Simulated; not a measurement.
# Levels of the interstitial Mn_i (tetrahedral) in Si (Fd-3m)

Aim: at which Fermi levels does Mn_i (tetrahedral) in Si (Fd-3m) change its charge? The model is a cell of 64 host atoms with 1 Mn put in.

Method: place-levels on r2SCAN+U runs: charge-transition levels and formation energies with image-charge correction and potential alignment at the atomic sites.

**What experiment says.**

For Si, diamond cubic (unstructured n-type silicon wafer, reference for black silicon, 300 K), “Enhanced near-infrared absorber: two-step fabricated structured black silicon and its device application” (2018, pmc:6179974) gives, by absorptance spectroscopy with Tauc analysis: band gap (indirect optical gap from Tauc plot of Kubelka-Munk function) 1.12 eV [Extrapolated Tauc tangent of Kubelka-Munk function at room temperature; phonon-assisted …].

**1. Set-up**

The cell holds 65 atoms: 64 Si and 1 Mn. Cell: a = 10.888 Å, b = 10.888 Å, c = 10.888 Å, α = 90.0°, β = 90.0°, γ = 90.0°. It derives from Si (space group Fd-3m). Nearest the centre at fractional (0.500, 0.500, 0.750): Mn65 at 0.00 Å, Si31 at 2.36 Å, Si46 at 2.36 Å, Si61 at 2.36 Å, Si16 at 2.36 Å, Si49 at 2.72 Å, Si27 at 2.72 Å, Si42 at 2.72 Å.

Screening for the image-charge correction: ε∞ = 13.32, ε0 = 13.32, computed on the host (DFPT, PBEsol, on the r2SCAN cell), and a cell off the functional's own equilibrium shifts the ionic part.

The cell's shortest repeat is 10.9 Å.

**2. What was run first**

Levels follow from differences of total energies between charge states, each relaxed by itself.

Each atom starts 0.05 Å or so off its site in a random direction: a symmetric start keeps its symmetry, and would miss off-centre moves and Jahn–Teller distortions. Forces are taken at the zone centre alone. The cell holds 1 electron fewer than the neutral one, with a uniform background that keeps it neutral on the whole. The moment is locked at 4 μB to get this spin state; other moments, where tried, are runs of their own.

The sampling was tested on the host first: at the k-points planned (1x1x1 Gamma-centred) its energy lies 0.102 eV an atom from the dense-mesh value, so the final energies take a denser sampling.

One state's input; the others differ in charge, spin, start and seed, and in occupations where the table says so.

The input, qp1_M4.relax_smeared/input.yaml:

```yaml
crystal:
  lattice:
    - [10.88849286, 0.0, 0.0]
    - [0.0, 10.88849286, 0.0]
    - [0.0, 0.0, 10.88849286]
  atoms:
    - { symbol: Si, position: [0.0, 0.0, 0.0] }
    - { symbol: Si, position: [0.0, 0.25, 0.25] }
[... 5 atom lines left out ...]
    - { symbol: Si, position: [0.375, 0.375, 0.125] }
[... 5 atom lines left out ...]
    - { symbol: Si, position: [0.125, 0.375, 0.875] }
    - { symbol: Si, position: [0.375, 0.125, 0.875] }
    - { symbol: Si, position: [0.375, 0.375, 0.625] }
[... 10 atom lines left out ...]
    - { symbol: Si, position: [0.25, 0.5, 0.75] }
[... 3 atom lines left out ...]
    - { symbol: Si, position: [0.375, 0.625, 0.875] }
    - { symbol: Si, position: [0.375, 0.875, 0.625] }
[... 9 atom lines left out ...]
    - { symbol: Si, position: [0.5, 0.25, 0.75] }
[... 2 atom lines left out ...]
    - { symbol: Si, position: [0.625, 0.125, 0.625] }
    - { symbol: Si, position: [0.625, 0.375, 0.875] }
[... 1 atom line left out ...]
    - { symbol: Si, position: [0.875, 0.375, 0.625] }
    - { symbol: Si, position: [0.5, 0.5, 0.0] }
[... 3 atom lines left out ...]
    - { symbol: Si, position: [0.625, 0.625, 0.125] }
[... 3 atom lines left out ...]
    - { symbol: Si, position: [0.5, 0.5, 0.5] }
    - { symbol: Si, position: [0.5, 0.75, 0.75] }
    - { symbol: Si, position: [0.75, 0.5, 0.75] }
[... 1 atom line left out ...]
    - { symbol: Si, position: [0.625, 0.625, 0.625] }
    - { symbol: Si, position: [0.625, 0.875, 0.875] }
    - { symbol: Si, position: [0.875, 0.625, 0.875] }
[... 1 atom line left out ...]
    - { symbol: Mn, position: [0.5, 0.5, 0.750332], spin: 4.0 }
  host:
    repeats: [2, 2, 2]
    atoms:
      - { symbol: Si, position: [0.0, 0.0, 0.0] }
      - { symbol: Si, position: [0.0, 0.5, 0.5] }
      # ... 6 more atoms of the perfect host
total_charge: 1
basis:
  ecutwfc: 500
  xc_grid: 2
hamiltonian:
  xc: r2scan
  hubbard: { sites: [{ species: Mn, l: d, u_eff: 3.0 }] }
kpoints:
  mp_grid: { grid: [1, 1, 1] }
magnetization:
  spin_polarized: true
  initial_magnetization: 4
  spin_locking: { lock_magnetization: hard }
scf:
  occupations: { method: fermi_dirac, width: 0.01 }
  max_iter: 80
output:
  forces: true
  charged_corrections:
    epsilon: 13.32
    static_epsilon: 13.32
    defect_position: [0.5, 0.5, 0.750332]
relax:
  f_tol: 0.01
  max_steps: 80
  random_displacement: { amplitude: 0.05, seed: 2432 }
checkpoint:
  write: "../qp1_M4.relax_smeared.run"
  compress: false
  write_wavefunctions: true
  write_every: 100000
```

Run with:

```sh
$ dft run input.yaml --threads 4 --pin off --max-ram 8478MiB --backend cpu --events-out ev --progress --plain --runs-dir out
```

Defect states can disperse in a cell of this size, so the energy is taken again at a 2×2×2 shifted mesh, on the relaxed structure.

The run of this state that the levels use, under r2SCAN+U (3 eV):

The input, qp1_M4.point/input.yaml:

```yaml
crystal:
  checkpoint: "../qp1_M4.relax_smeared.run"
  host: checkpoint
total_charge: 1
basis:
  ecutwfc: 500
  xc_grid: 2
hamiltonian:
  xc: r2scan
  hubbard: { sites: [{ species: Mn, l: d, u_eff: 3.0 }] }
kpoints:
  mp_grid: { grid: [2, 2, 2], shift: [0.5, 0.5, 0.5] }
magnetization:
  spin_polarized: true
  initial_magnetization: 4
  spin_locking: { lock_magnetization: hard }
scf:
  occupations: { method: fermi_dirac, width: 0.01 }
  max_iter: 80
output:
  forces: true
  eigenvalues: true
  charged_corrections:
    epsilon: 13.32
    static_epsilon: 13.32
    defect_position: [0.5, 0.5, 0.750332]
  eigenstates: { localisation: true }
  populations: true
  efg: {}
  band_densities: [{ bands: [v1, v1] }, { bands: [c1, c1] }]
  write_density: true
  write_potential: true
  volumetric_format: npy
checkpoint:
  read: "../qp1_M4.relax_smeared.run"
  write: "../qp1_M4.point.run"
  compress: false
  write_wavefunctions: false
  write_every: 100000
```

Relaxations under r2SCAN+U (3 eV) (U: Mn d 3.0 eV) at the zone centre alone; times on 4 threads of Arm Neoverse V2, shared host:

```tsv
charge	moment (μB)	occupations	outcome	steps	largest displacement against the far atoms (Å)	time
0	3	fermi-dirac	converged	12	0.14	8.1 min
+1	4	fermi-dirac	converged	6	0.12	5.5 min
```

Single points under r2SCAN+U (3 eV) (U: Mn d 3.0 eV) at a 2×2×2 shifted mesh; times on 4 threads of Arm Neoverse V2, shared host:

```tsv
charge	moment (μB)	occupations	outcome	time
0	3	fermi-dirac	converged	6.6 min
+1	4	fermi-dirac	converged	7 min
```

Distances (Å) from Mn65 to the nearest atoms after relaxation with r2SCAN+U (3 eV):

```tsv
charge	moment (μB)	1.	2.	3.	4.	5.	6.
0	3	Si 2.43	Si 2.43	Si 2.43	Si 2.48	Si 2.71	Si 2.71
+1	4	Si 2.41	Si 2.47	Si 2.47	Si 2.47	Si 2.72	Si 2.72
```

**3. Placing the levels, r2SCAN+U**

A charged cell interacts with its images and the background, and its potential has another zero than the host's. place-levels removes the first by a point-charge model, screened by the static dielectric constant since the ions have relaxed around the charge, and the second by comparing potentials at atoms far from the defect.

The host is a run of the defect-free crystal in the same cutoffs, grids and k-points, so that basis and sampling errors cancel in part in the differences. The host is run in a cell of 8 atoms on a matching mesh. Its band edges are searched through the zone by a band path, so the gap is smaller than, or equal to, that on the mesh.

The input, levels.point.yaml:

```yaml
host:
  run: host.point.run
states: [q0_M3.point.run, qp1_M4.point.run]
geometry_from:
  q0_M3.point.run: q0_M3.relax_smeared.run
  qp1_M4.point.run: qp1_M4.relax_smeared.run
epsilon: 13.32
static_epsilon: 13.32
vertical:
  - { from: qp1_M4.point.run, to: qp1_M4.point_neutral.run }
```

Run with:

```sh
$ dft place-levels levels.point.yaml -- --threads 4 --pin off --max-ram 8478MiB
```

Numbers of over 12 decimals in the logs are rounded to 6 here.

Log:

```text
[... repeated set-up lines and file paths are left out, and long positions are rounded to six places ...]
(+1/0) 0.777 eV above the valence edge, in the conduction band
vertical +1 to 0: no energy, since no alignment is typed
  the change from vertical[0].from (qp1_M4.point.run) to vertical[0].to (qp1_M4.point_neutral.run): by its potential at epsilon 13.32 it stands at 0.493 0.497 0.752, with an rms radius of about 5.4 Å (3.1 3.1 3.2 Å across the planes of the cell's vectors); [...]
  edges by r2scan, gap 0.770 eV; the host is sampled to repeats of 30.80 Å
  the defect's cells are sampled to repeats of 30.80 Å, like sampling
  charge +1: -44807.7667 eV with its correction of +0.341 eV, at epsilon 13.32, aligned at sites: +0.1999 eV, mean over 34 atomic sites at or beyond 5.44 Å from the defect at [0.5000, 0.5000, 0.7503], with -0.000004 for the charge's moments and without [...]
  charge 0: +0.000 eV for its dipole among its images, +0.002 omitted
  of states[1] (qp1_M4.point.run): it parts from the run at its places by a charge that spreads by about 3.2 Å along one vector (1.9 Å or more is wide), by its potential at epsilon 13.32, taken for that of held ions (one typed too small widens it), where the [...]
  of states[0] (q0_M3.point.run): stability_check_not_made; of the run under geometry_from: end_state_compared
  of vertical[0].from (qp1_M4.point.run): stability_check_not_made; of the run under geometry_from: end_state_compared; [...]
  vertical[0].to (qp1_M4.point_neutral.run): levels filled in part (TS 0.005 eV): its energy is of no whole electron's
  of vertical[0].to (qp1_M4.point_neutral.run): stability_check_not_made
```

It took 0.34 s on 4 threads of Arm Neoverse V2, shared host.

Levels between the charges placed, in eV above the valence top:

```tsv
	gap (eV)	(+1/0)
r2SCAN+U	0.77	0.78
```

Corrections by state:

```tsv
charge	moment (μB)	image terms and alignment (eV)	band filling (eV)	ε used	over the lowest of its charge, as the program ranks them, band filling apart (eV)
+1	4.0	0.341	-	13.32	0.000
0	3.0	0.000	-	-	0.000
```

The charged structures listed were also run neutral, and place-levels reads from each pair, by the potential or the spins, how wide the charge is by which they differ; that can be the carrier of either run.

```tsv
charge	rms radius (Å)	spread where it is widest against the cell (Å)	wide from (Å)	reading
+1	5.4	3.16	1.89	wide
```

The neutral runs of these pairs need not share the spin of the lowest neutral state, and very wide values only mean spread over the cell.

From the program's caveats on the states, each cut to its opening words:

- charge +1 (4 μB): it parts from the run at its places by a charge that spreads by about 3.2 Å along one vector (1.9 Å or more is wide), by its potential at epsilon 13.32, taken [...]
- charge +1 (4 μB), 0 (3 μB): flagged: stability check not made

**4. Results**

| Item | Value |
| --- | --- |
| gap of the host | 0.77 eV (r2SCAN+U) |
| level (plus 1/0) | 0.78 eV above the valence top, past the conduction bottom |
| lowest of the charges placed, just above the valence top (0.02 eV) | +1 |
| lowest of the charges placed, just below the conduction bottom (0.02 eV) | +1 |

**Reading.** Of the charges placed (0 and +1), +1 is the lowest from 0.02 eV above the valence top to 0.02 eV below the conduction bottom, a gap of 0.77 eV. (+1/0) lies 0.01 eV from a band edge, less than the doubt on such levels. Charges above +1 and below 0 were not placed, so these runs say nothing of levels that involve them. States placed: +1 at 4 μB; 0 at 3 μB. Other spin states or structures, where not listed, weren't placed. Keep in mind: the impurity's levels and spin depend on the U chosen (Mn d 3.0 eV); force components of up to 0.14 eV/Å remain in a run at the final settings.

Comparison with the measured values:

```
                             quantity  measured         r2SCAN+U
band gap (least gap of the host) (eV)      1.12  0.77 (-0.35 eV)
```

Measured values from pmc:6179974 (2018).

Verdict: The band gap is off by -0.35 eV: fair agreement. Local and semilocal functionals usually give gaps below the measured ones. An optical gap can lie under the band gap by the exciton's binding. Zero-point and thermal motion shift the measured gap.

[Logs are printed without paths, hosts, clocks, repeated set-up lines and the standing remarks that a program may print on its own settings, such as how far it seeks lower states.]

[Hosts, paths, dates, database ids (printed as entryN), source tags and the programs' standing remarks are cut or masked in the printed files.]

[Where a table of states has a column of steps, it counts the stored structures, which are thinned; the runs took as many ionic steps or more.]

[A defect's name tells the site on which it was built; relaxed atoms can leave that site.]

[For some hosts the program warned that the k-mesh of the response run may be too coarse for force constants and the static dielectric constant; such warnings are not shown here.]
